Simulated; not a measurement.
## TaC (Fm-3m): thermal expansion from first principles

How much does TaC expand with temperature?

Method: DFT RPBE, scalar-relativistic, plane waves, PAW.

The database entry behind the starting cell differs from later determinations by our own check (0.1 to 0.3 % short, probably kX units), so it need not match the best structure at ambient conditions.

### 1. Set-up

It takes space group Fm-3m (No. 225, cubic). Conventional cell: a = 4.446 Å, b = 4.446 Å, c = 4.446 Å, α = 90.00°, β = 90.00°, γ = 90.00°. Ta has 6 C at 2.22 Å nearest. Nearest to C lie 6 Ta at 2.22 Å. Farther neighbours are not listed.

As a file:

```cif
data_structure
_symmetry_space_group_name_H-M 'Fm-3m'
_symmetry_Int_Tables_number 225
_cell_length_a 4.4460
_cell_length_b 4.4460
_cell_length_c 4.4460
_cell_angle_alpha 90.000
_cell_angle_beta 90.000
_cell_angle_gamma 90.000
_cell_volume 87.88
loop_
_atom_site_label
_atom_site_type_symbol
_atom_site_symmetry_multiplicity
_atom_site_Wyckoff_symbol
_atom_site_fract_x
_atom_site_fract_y
_atom_site_fract_z
_atom_site_occupancy
Ta1 Ta 4 a 0.00000 0.00000 0.00000 1
C1 C 4 b 0.50000 0.00000 0.00000 1
```

### 2. Probe on a coarse mesh

Before spending time, one coarse run tells the gap and the pressure of the starting cell.

Contents of input.yaml:

```yaml
crystal:
  lattice:
    - [0.0, 2.223, 2.223]
    - [2.223, 0.0, 2.223]
    - [2.223, 2.223, 0.0]
  atoms:
    - { symbol: Ta, position: [0.0, 0.0, 0.0] }
    - { symbol: C, position: [0.5, 0.5, 0.5] }
kpoints:
  mp_grid: { grid: [8, 8, 8] }
hamiltonian:
  xc: rpbe
scf:
  occupations: { method: gaussian, width: 0.1 }
output:
  forces: true
  stress: true
  eigenvalues: true
```

On the command line:

```
$ dft run input.yaml --threads 4 --pin off --max-ram 8192MiB --backend cpu --events-out ev --progress --plain --runs-dir out
```

Numbers of over 12 decimals in the logs are rounded to 6 here.

The program printed:

```text
Engine: dft, aarch64-unknown-linux-gnu
Pseudopotentials: kind: paw
Pseudopotential: Ta, paw, valence charge 13, recommended cutoff 420 eV (normal), Ta.paw
Pseudopotential: C, paw, valence charge 4, recommended cutoff 420 eV (normal), C.paw
Functional definition: RPBE
  parameter kappa = 0.804
  parameter beta = 0.066725
  exchange = rpbe_x(kappa = kappa, mu = beta*pi^2/3)
  correlation = pbe_c(beta = beta)
Crystal: 2 atoms, lattice volume = 21.971 Å³
Basis set: ecut = 420 eV, 411 PW (Γ), exchange–correlation on 48×48×48 points (8 copies of the dense FFT grid, shifted against one another)
Bands: 13, of which v1, the nominal top of the filled ones, is band 9 counted from 1 (8 counted from 0)
Symmetry: 48 space group operations
Space group: Fm-3m (ITA 225), of the structure as read, at distance tolerance 2.8e-5 Å
k-points: 29 of 512
Non-local potential: Ta, projectors of the file, l = 0: 3, l = 1: 2, l = 2: 2, l = 3: 1
Non-local potential: C, projectors of the file, l = 0: 2, l = 1: 2, l = 2: 1
PAW form: soft (Blöchl's): semilocal exchange-correlation on the pseudo side does not see the compensation charge
PAW frozen core: Ta, regenerated for the run's functional, and the local potential with it (the file was generated under x = pbe(κ = 0.804, μ = 0.219515), c = pbe(β = 0.066725))
PAW frozen core: C, regenerated for the run's functional, and the local potential with it (the file was generated under x = pbe(κ = 0.804, μ = 0.219515), c = pbe(β = 0.066725))
PAW one-centre angular grid: Ta, 590 points (default); XC on 64 Gauss nodes
PAW one-centre angular grid: C, 110 points (default); XC on 64 Gauss nodes
Initial density: superposition of atomic densities (neutral atoms: chi_scale 0, normalization atom), corrected by the library's trained network
Initial wavefunctions: pseudopotential atomic-orbital guess
Functional: x = rpbe, c = pbe(β = 0.066725)
SCF iter   1: F=—  HF=-10198.142475 eV  |F-HF|=—  |Δ(HF+E_count)|=         —  Δρ=2.76e-3  dr2=6.50e-4  ethr=1.77e-3  ⟨swp⟩=5.5  Hψ=1979  notcnv=0
preconditioner: auto → none  [insulator: Δε(μ)=0.367 eV  Ē_g=10.427 eV  σ=0.100 eV  W_gap=0.80  n_scr=8 (ndim 8)  ℏωp=23.8 eV  f_vac=0.000  D(μ)=1.01/eV (n_scr^D=14)  ε∞_Penn≈6.2]
SCF iter   2: F=—  HF=-10198.142621 eV  |F-HF|=—  |Δ(HF+E_count)|=   1.45e-4  Δρ=1.44e-3  dr2=2.04e-4  ethr=3.82e-6  ⟨swp⟩=2.2  Hψ=778  notcnv=0
SCF iter   3: F=—  HF=-10198.142682 eV  |F-HF|=—  |Δ(HF+E_count)|=   6.13e-5  Δρ=2.03e-4  dr2=5.77e-6  ethr=1.20e-6  ⟨swp⟩=2.1  Hψ=498  notcnv=0
SCF iter   4: F=—  HF=-10198.142684 eV  |F-HF|=—  |Δ(HF+E_count)|=   2.23e-6  Δρ=6.39e-5  dr2=3.27e-7  ethr=3.40e-8  ⟨swp⟩=2.2  Hψ=595  notcnv=0
iter 5 did not close the SCF: its close was put off for the readings that it lacked (scf_convergence_deferred on its scf_iter line)
SCF iter   5: F=-10198.142684 eV  HF=-10198.142684 eV  |F-HF|=1.26e-9  |Δ(HF+E_count)|=   9.91e-8  Δρ=4.99e-6  dr2=1.87e-9  ethr=1.92e-9  ⟨swp⟩=2.5  Hψ=609  notcnv=0
SCF iter   6: F=-10198.142684 eV  HF=-10198.142684 eV  |F-HF|=9.09e-12  |Δ(HF+E_count)|=   1.62e-9  Δρ=8.56e-7  dr2=5.91e-11  ethr=1.10e-11  ⟨swp⟩=2.2  Hψ=1239  notcnv=0
SCF 1 converged in 6 iterations: F = -10198.142684 eV  dr2 = 5.91e-11
  greatest PAW one-centre occupation: 0.999 electrons in one spin orbital (limit 2), on the Ta atom at site 0 (counted from 0), in its partial waves of l = 0
SCF converged after 6 iterations
Free energy (F): -10198.142684 eV
Harris-Foulkes:  -10198.142684 eV  (|F-HF|=9.09e-12)
Internal energy: -10198.137590 eV  (E = F + TS)
E sigma→0 (E₀):  -10198.140137 eV
Entropy (-TS):   -0.005095 eV (-2.547 meV/atom)
Fermi energy:    20.472881 eV
--- Per-component energies (eV) ---
  E_band       = -60.757466
  E_kinetic    = 457.755829
  E_local      = -547.189824  (includes V_loc(G=0)·N_el)
  E_nonlocal   = 39.648897
  E_hartree    = 186.965130
  E_xc         = -268.791830
  E_vxc        = -266.105681  (∫ρ·V_xc dr)
  E_paw        = -8509.385266  (= ΣΔE_a)
  E_vpaw       = -118.797239  (= ΣTr[D̂ρ^β])
  E_aug_tail   = 0.000142  (compensation charges beyond the density's cutoff)
  E_ewald      = -1557.098026
  E_core_change = -0.042641  (= ΣΔE_core)
  E_smearing   = -0.005095  (= −TS)
  E_closure    = 0.000000  (closes the sum)
  Σ components = -10198.142684   (vs F -10198.142684, Δ=0.00e0)
--- Forces (eV/Å), atoms counted from 1 ---
  atom   1  Ta    -0.00000000     0.00000000     0.00000000
  atom   2  C      0.00000000    -0.00000000    -0.00000000
  max |Σ_I F_I| component: 3.88e-30 eV/Å
--- Stress (GPa, compression-positive) ---
       11.082298       0.000000      -0.000000
       -0.000000      11.082298      -0.000000
       -0.000000      -0.000000      11.082298
  P = ⅓ Tr σ = 11.0823 GPa (110.823 kbar)
--- Band table (eV; the first three rows and the last of 29) ---
  k-point 0: bands = [... 5 lower, 18.9309, 18.9309, 18.9309, 19.7670, 19.7670, 19.7670, 20.9345, 20.9345]
  k-point 1: bands = [... 5 lower, 17.2728, 17.7819, 17.7819, 19.6000, 19.6000, 20.5641, 23.1218, 23.1218]
  k-point 2: bands = [... 5 lower, 14.9912, 16.1328, 16.1328, 20.7107, 20.7107, 21.2949, 26.0856, 26.0856]
  k-point 28: bands = [... 5 lower, 14.9384, 15.2282, 15.2282, 21.8960, 21.8960, 24.4368, 25.3090, 26.7030]
```

Wall time 0.92 s (4 threads of Arm Neoverse V2, shared host); peak memory 0.3 GiB; 1.4 s of CPU time.

Reading the cycles: dr2 is the Hartree energy of the density residual (eV), the measure of convergence; HF is the Harris–Foulkes estimate of the energy, which meets the free energy F at convergence.

This step gave:

```yaml
pressure: 11.08 GPa
volume_per_atom: 10.99 Å³
gap_on_the_k_mesh: 0 eV
```

The start is under 11 GPa at this level and looks like a metal on this mesh.

### 3. A loose first relaxation

The start is far from rest, so a relaxation with loose thresholds first brings it near the minimum.

input.yaml: that of step 2 with these lines changed.

```diff
@@ -18 +18,6 @@
   eigenvalues: true
+relax:
+  adjacent_minimum: "off"
+  f_tol: 0.05
+  max_steps: 80
+  cell: { stress_tol: 0.5 }
```

The program printed:

```text
[...]
Crystal: 2 atoms, lattice volume = 21.971 Å³
Basis set: ecut = 420 eV, 411 PW (Γ), exchange–correlation on 48×48×48 points (8 copies of the dense FFT grid, shifted against one another)
Bands: 13, of which v1, the nominal top of the filled ones, is band 9 counted from 1 (8 counted from 0)
Symmetry: 48 space group operations
[...]
k-points: 29 of 512
[...]
SCF iter   1: F=—  HF=-10198.142475 eV  |F-HF|=—  |Δ(HF+E_count)|=         —  Δρ=2.76e-3  dr2=6.50e-4  ethr=1.77e-3  ⟨swp⟩=5.5  Hψ=1979  notcnv=0
[...]
SCF iter   6: F=-10198.142684 eV  HF=-10198.142684 eV  |F-HF|=9.09e-12  |Δ(HF+E_count)|=   1.62e-9  Δρ=8.56e-7  dr2=5.91e-11  ethr=1.10e-11  ⟨swp⟩=2.2  Hψ=1239  notcnv=0
SCF 1 converged in 6 iterations: F = -10198.142684 eV  dr2 = 5.91e-11
[...]
relax step   1: F+E_penalty+E_count = -10198.14268417 eV  Δ(F+E_penalty+E_count) = +0.000e0 eV  max|allowed force component| = 6.212e-30 eV/Å  Δτ_max = 0.0000 Å  P = +11.082 GPa  Ω = 21.971 Å³  (6 SCF iters, dr2 threshold 1.00e-7 eV, accepted)
Crystal: 2 atoms, lattice volume = 23.110 Å³
Basis set: ecut = 420 eV, 459 PW (Γ), exchange–correlation on 48×48×48 points (8 copies of the dense FFT grid, shifted against one another)
[...]
iter 1 solved again at ethr=1.49e-4 eV; its pass at ethr=3.10e-3 eV (dr2=2.53e-2 eV) is discarded
[...]
SCF iter   6: F=-10198.158477 eV  HF=-10198.158477 eV  |F-HF|=3.51e-10  |Δ(HF+E_count)|=   4.39e-9  Δρ=1.37e-6  dr2=4.63e-10  ethr=5.26e-11  ⟨swp⟩=1.9  Hψ=1192  notcnv=0
SCF 2 converged in 6 iterations: F = -10198.158477 eV  dr2 = 4.63e-10
relax step   2: F+E_penalty+E_count = -10198.15847652 eV  Δ(F+E_penalty+E_count) = -1.579e-2 eV  max|allowed force component| = 2.227e-30 eV/Å  Δτ_max = 0.0000 Å  P = -5.370 GPa  Ω = 23.110 Å³  energy of the carried Pulay correction = -1.983e-3 eV  (6 SCF iters, dr2 threshold 2.00e-7 eV, accepted)
Crystal: 2 atoms, lattice volume = 22.725 Å³
[...]
SCF iter   6: F=-10198.166008 eV  HF=-10198.166008 eV  |F-HF|=1.98e-10  |Δ(HF+E_count)|=  1.46e-10  Δρ=1.13e-6  dr2=2.83e-10  ethr=2.73e-11  ⟨swp⟩=1.4  Hψ=1016  notcnv=0
SCF 3 converged in 6 iterations: F = -10198.166008 eV  dr2 = 2.83e-10
relax step   3: F+E_penalty+E_count = -10198.16600761 eV  Δ(F+E_penalty+E_count) = -7.531e-3 eV  max|allowed force component| = 2.334e-30 eV/Å  Δτ_max = 0.0000 Å  P = -0.285 GPa  Ω = 22.725 Å³  energy of the carried Pulay correction = -1.325e-3 eV  (6 SCF iters, dr2 threshold 2.00e-7 eV, accepted)
[...]
SCF iter   6: F=-10198.167589 eV  HF=-10198.167589 eV  |F-HF|=1.82e-12  |Δ(HF+E_count)|=  7.28e-12  Δρ=6.42e-9  dr2=5.15e-15  ethr=1.00e-12  ⟨swp⟩=1.3  Hψ=881  notcnv=0
SCF 4 converged in 6 iterations: F = -10198.167589 eV  dr2 = 5.15e-15
relax step   4: F+E_penalty+E_count = -10198.16758947 eV  Δ(F+E_penalty+E_count) = -1.582e-3 eV  max|allowed force component| = 2.498e-30 eV/Å  Δτ_max = 0.0000 Å  P = -0.207 GPa  Ω = 22.725 Å³  stress off target by 2.07e-1 GPa  SCF on the basis re-selected at this cell (its energy is not comparable with the rows above)  (6 SCF iters)
basis re-selected at this cell: Δ(F+E_penalty+E_count) = -1.582e-3 eV, ΔP = +0.078 GPa vs the last step (what re-selecting the basis moved, of the pressure what is left beyond the Pulay correction that the steps carried, after the strain that the cell walked since its last selection, with what the two solves' SCF thresholds leave and, on support functions, any second-order correction that the steps lacked; it is no m [...]
SCF converged after 6 iterations
Free energy (F): -10198.167589 eV
[...]
Internal energy: -10198.162524 eV  (E = F + TS)
E sigma→0 (E₀):  -10198.165057 eV
Entropy (-TS):   -0.005066 eV (-2.533 meV/atom)
Fermi energy:    19.736132 eV
[...]
--- Stress (GPa, compression-positive) ---
       -0.206836      -0.000000      -0.000000
       -0.000000      -0.206836       0.000000
       -0.000000       0.000000      -0.206836
  P = ⅓ Tr σ = -0.2068 GPa (-2.068 kbar)
--- Band table (eV; the first three rows and the last of 29) ---
  k-point 0: bands = [... 5 lower, 18.2674, 18.2674, 18.2674, 19.0623, 19.0623, 19.0623, 20.1720, 20.1720]
  k-point 1: bands = [... 5 lower, 16.6395, 17.1421, 17.1421, 18.9075, 18.9075, 19.8271, 22.2872, 22.2872]
  k-point 2: bands = [... 5 lower, 14.3896, 15.5467, 15.5467, 19.9695, 19.9695, 20.5257, 25.1377, 25.1377]
  k-point 28: bands = [... 5 lower, 14.3587, 14.6018, 14.6018, 21.1098, 21.1098, 23.4987, 24.3127, 25.6105]
--- Relaxed structure (3 steps of the walk, 3 accepted, 1 SCFs on fresh bases) ---
  F+E_penalty+E_count = -10198.16758947 eV   max|allowed force component| = 2.498e-30 eV/Å   (the final SCF, on the basis selected at the relaxed cell)
  cell:  # Å, volume = 22.7251 Å³
    - [0, 2.248151, 2.248151]
    - [2.248151, 0, 2.248151]
    - [2.248151, 2.248151, 0]
  atoms:
    - { symbol: Ta, position: [0, 0, 0] }
    - { symbol: C, position: [0.5, 0.5, 0.5] }
```

Wall time 1.1 s (4 threads); peak memory 0.31 GiB.

Step by step:

```
step  energy less that of the first step (eV)  largest force component (eV/Å)  pressure (GPa)  volume (Å³)
   1                                   0.0000                          0.0000           11.08        21.97
   2                                  -0.0158                          0.0000           -5.37        23.11
   3                                  -0.0233                          0.0000           -0.29        22.73
  4*                                  -0.0249                          0.0000           -0.21        22.73
```

Relaxation steps marked * repeat the geometry before them on a plane-wave basis chosen anew for their cell, so energy and pressure can jump there.

Forces are held to the 48 operations that the run works with; a distortion that breaks them can't arise in this run.

```
conventional cell, symmetrised  before  after  change
                         a (Å)   4.446  4.496  +1.1 %
                         b (Å)   4.446  4.496  +1.1 %
                         c (Å)   4.446  4.496  +1.1 %
              volume (Å³/atom)   10.99  11.36  +3.4 %
```

Final coordinates:

```
Ta C
1.0
     0.00000    2.24815    2.24815
     2.24815    0.00000    2.24815
     2.24815    2.24815    0.00000
Ta C
1 1
Direct
  0.00000 0.00000 0.00000
  0.50000 0.50000 0.50000
```

This step gave:

- pressure: -0.2068 GPa
- volume per atom: 11.36 Å³

The relaxation ends with a pressure of -0.21 GPa.

### 4. Relaxation

The vibrations must be taken about the equilibrium of this functional, not about the starting cell, so the structure is relaxed.

input.yaml, the sections that differ from step 3:

```yaml
crystal:
  lattice:
    - [0.0, 2.2481510237, 2.2481510237]
    - [2.2481510237, 0.0, 2.2481510237]
    - [2.2481510237, 2.2481510237, 0.0]
  atoms:
    - { symbol: Ta, position: [0.0, 0.0, 0.0] }
    - { symbol: C, position: [0.5, 0.5, 0.5] }
kpoints:
  mp_grid: { grid: [16, 16, 16] }
relax:
  adjacent_minimum: "off"
  f_tol: 0.005
  max_steps: 80
  cell: { stress_tol: 0.05 }
# hamiltonian, scf, output: as in step 3
```

The program printed:

```text
[...]
Crystal: 2 atoms, lattice volume = 22.725 Å³
Basis set: ecut = 420 eV, 459 PW (Γ), exchange–correlation on 48×48×48 points (8 copies of the dense FFT grid, shifted against one another)
Bands: 13, of which v1, the nominal top of the filled ones, is band 9 counted from 1 (8 counted from 0)
Symmetry: 48 space group operations
[...]
k-points: 145 of 4096
[...]
k-point 144: bands = [... 5 lower, 14.3727, 14.6178, 14.6178, 21.1308, 21.1308, 23.5272, 24.3414, 25.6416]
--- Relaxed structure (3 steps of the walk, 3 accepted, 1 SCFs on fresh bases) ---
[...]
cell:  # Å, volume = 22.7048 Å³
    - [0, 2.247480, 2.247480]
    - [2.247480, 0, 2.247480]
    - [2.247480, 2.247480, 0]
  atoms:
    - { symbol: Ta, position: [0, 0, 0] }
    - { symbol: C, position: [0.5, 0.5, 0.5] }
[key lines of the parts left out:]
SCF converged after 8 iterations
Free energy (F): -10198.174542 eV
Fermi energy:    19.547174 eV
P = ⅓ Tr σ = -0.0021 GPa (-0.021 kbar)
```

Elapsed: 2.8 s, on 4 threads; peak memory 0.38 GiB; 9.5 s of CPU time.

Little changed from the start: no atom moved by 0.005 Å and no cell edge by 0.1 %.

This step gave:

```
pressure        : -0.002054 GPa
volume per atom : 11.35 Å³
```

### 5. Tight relaxation

The thresholds are tightened for a last relaxation ahead of the phonons, and where mesh or smearing change with them the cell follows.

input.yaml, the sections that differ from step 4:

```yaml
crystal:
  lattice:
    - [0.0, 2.2474797267, 2.2474797267]
    - [2.2474797267, 0.0, 2.2474797267]
    - [2.2474797267, 2.2474797267, 0.0]
  atoms:
    - { symbol: Ta, position: [0.0, 0.0, 0.0] }
    - { symbol: C, position: [0.5, 0.5, 0.5] }
scf:
  occupations: { method: methfessel_paxton, width: 0.2 }
relax:
  adjacent_minimum: "off"
  f_tol: 0.001
  max_steps: 60
  cell: { stress_tol: 0.01 }
# kpoints, hamiltonian, output: as in step 4
```

The program printed:

```text
[...]
Crystal: 2 atoms, lattice volume = 22.705 Å³
Basis set: ecut = 420 eV, 459 PW (Γ), exchange–correlation on 48×48×48 points (8 copies of the dense FFT grid, shifted against one another)
Bands: 13, of which v1, the nominal top of the filled ones, is band 9 counted from 1 (8 counted from 0)
Symmetry: 48 space group operations
[...]
k-points: 145 of 4096
[...]
k-point 144: bands = [... 5 lower, 14.3743, 14.6194, 14.6194, 21.1327, 21.1327, 23.5290, 24.3435, 25.6440]
--- Relaxed structure (3 steps of the walk, 3 accepted, 1 SCFs on fresh bases) ---
[...]
cell:  # Å, volume = 22.7029 Å³
    - [0, 2.247419, 2.247419]
    - [2.247419, 0, 2.247419]
    - [2.247419, 2.247419, 0]
  atoms:
    - { symbol: Ta, position: [0, 0, 0] }
    - { symbol: C, position: [0.5, 0.5, 0.5] }
[key lines of the parts left out:]
SCF converged after 5 iterations
Free energy (F): -10198.172798 eV
Fermi energy:    19.552909 eV
P = ⅓ Tr σ = -0.0002 GPa (-0.002 kbar)
```

The job ended after 2.5 s (4 threads; peak memory 0.38 GiB).

Little changed from the start: no atom moved by 0.005 Å and no cell edge by 0.1 %.

Numbers from this step:

```
pressure : -2.22e-4 GPa
```

The residual pressure is -2.2e-4 GPa, small enough for phonons.

### 6. An input with a fault

This input was changed on purpose, to see how the program answers.

Contents of input.yaml:

```yaml
crystal:
  lattice:
    - [0.0, 2.2474186164, 2.2474186164]
    - [2.2474186164, 0.0, 2.2474186164]
    - [2.2474186164, 2.2474186164, 0.0]
  atoms:
    - { symbol: Ta, position: [0.0, 0.0, 0.0] }
    - { symbol: C, position: [0.5, 0.5, 0.5] }
kpoints:
  mp_grid: { grid: [16, 16, 16] }
hamiltonian:
  xc: rpbe
scf:
  occupations: { method: methfessel_paxton, width: 0.2 }
  max_iter: 100
output:
  eigenvalues: true
phonons:
  method: dfpt
  qmesh: [4, 4, 4]
  thermal_expansion: { pressure: "5 eV" }
```

The program printed:

```text
Error: YAML parse error: error: line 21 column 34: expected [pressure], got [energy] (`eV`)
  --> <input>:21:34
   |
19 |   method: dfpt
20 |   qmesh: [4, 4, 4]
21 |   thermal_expansion: { pressure: "5 eV" }
   |                                  ^ expected [pressure], got [energy] (`eV`)
```

It took 0.02 s on 4 threads; peak memory 0.023 GiB.

The input was rejected at the start.

The program's message: “Error: YAML parse error: error: line 21 column 34: expected [pressure], got [energy] (`eV`)
  --> <input>:21:34
   |
19 |   method: dfpt
20 |   qmesh: [4, 4, 4]
21 |   thermal_expansion: { pressure: " …”

The fault put into the input: a pressure in the wrong unit.

(Part 1 of 3 ends here.)

[Logs are printed without paths, hosts, clocks, repeated set-up lines and the standing remarks that a program may print on its own settings, such as how far it seeks lower states.]

[Hosts, paths, dates, database ids (printed as entryN), source tags and the programs' standing remarks are cut or masked in the printed files.]

[A step with changed settings may run another functional than the one named; its input shows which.]
